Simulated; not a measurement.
Consider BaCoSO, space group Cmcm.

```xyz
8
Lattice="2.0177 -6.4569 0.0000 2.0177 6.4569 0.0000 0.0000 0.0000 6.1795" Properties=species:S:1:pos:R:3 pbc="T T T"
Ba    2.0177   -1.4673    1.5449
Ba    2.0177    1.4673    4.6347
Co    2.0177   -5.2383    1.5449
Co    2.0177    5.2383    4.6347
S     2.0177    2.4592    1.5449
S     2.0177   -2.4592    4.6347
O     0.0000    0.0000    3.0898
O     0.0000    0.0000    0.0000
```

Level of theory: PBE with U = 3.5 eV on Co d; plane-wave spin-polarised DFT, collinear, default PAW files, self-consistent single point. Settings: cutoff 420 eV, 6×6×4 k-mesh, Fermi-Dirac occupations, smearing width 0.05 eV, initial order ferro ++, supercell matrix ([1, 0, 0], [0, 1, 0], [0, 0, 1]), start orbitals atoms, starting moments 0 0 3 3 0 0 0 0 μB. The run is spin-polarised. Functional: PBE with U = 3.5 eV on Co d. The cell is a computed entry of a database, at its computed volume; whether it is the phase that this substance takes at low temperature was not checked, so the results belong to this structure alone.

In doubt: warnings of the run leave room for a lower electronic state, so energies may not be the lowest and differences between runs may mislead.

Q: Predict the site moment.

The site moments add up to 5.23 μB, near the cell's 6.00 μB; the rest lies between the atoms. Symmetry leaves 4 kinds of site among the 8 atoms, and equivalent atoms carry values of equal size. Of the site moment by atom, the largest in size is 2.38 μB, on Co3.

Site moment by atom:

```csv
atom,site moment (μB)
Ba1,0.01
Ba2,0.01
Co3,2.38
Co4,2.38
S5,0.07
S6,0.07
O7,0.15
O8,0.15
```

The run (SCF, PBE+U, spin-polarised, BaCoSO, 8 atoms, k-mesh 6×6×4, cutoff 420 eV) took 57 s on 4 threads of Arm Neoverse V2, shared host.

[Logs and program files are shortened in this print: banners, set-up blocks, solver, clock and traceback lines can be left out without a mark of their own.]

[Logs are printed without paths, hosts, clocks, repeated set-up lines and the standing remarks that a program may print on its own settings, such as how far it seeks lower states.]

[Hosts, paths, dates, database ids (printed as entryN), source tags and the programs' standing remarks are cut or masked in the printed files.]

[Where a cell is said to come from a database of computed structures, the database is the Materials Project.]
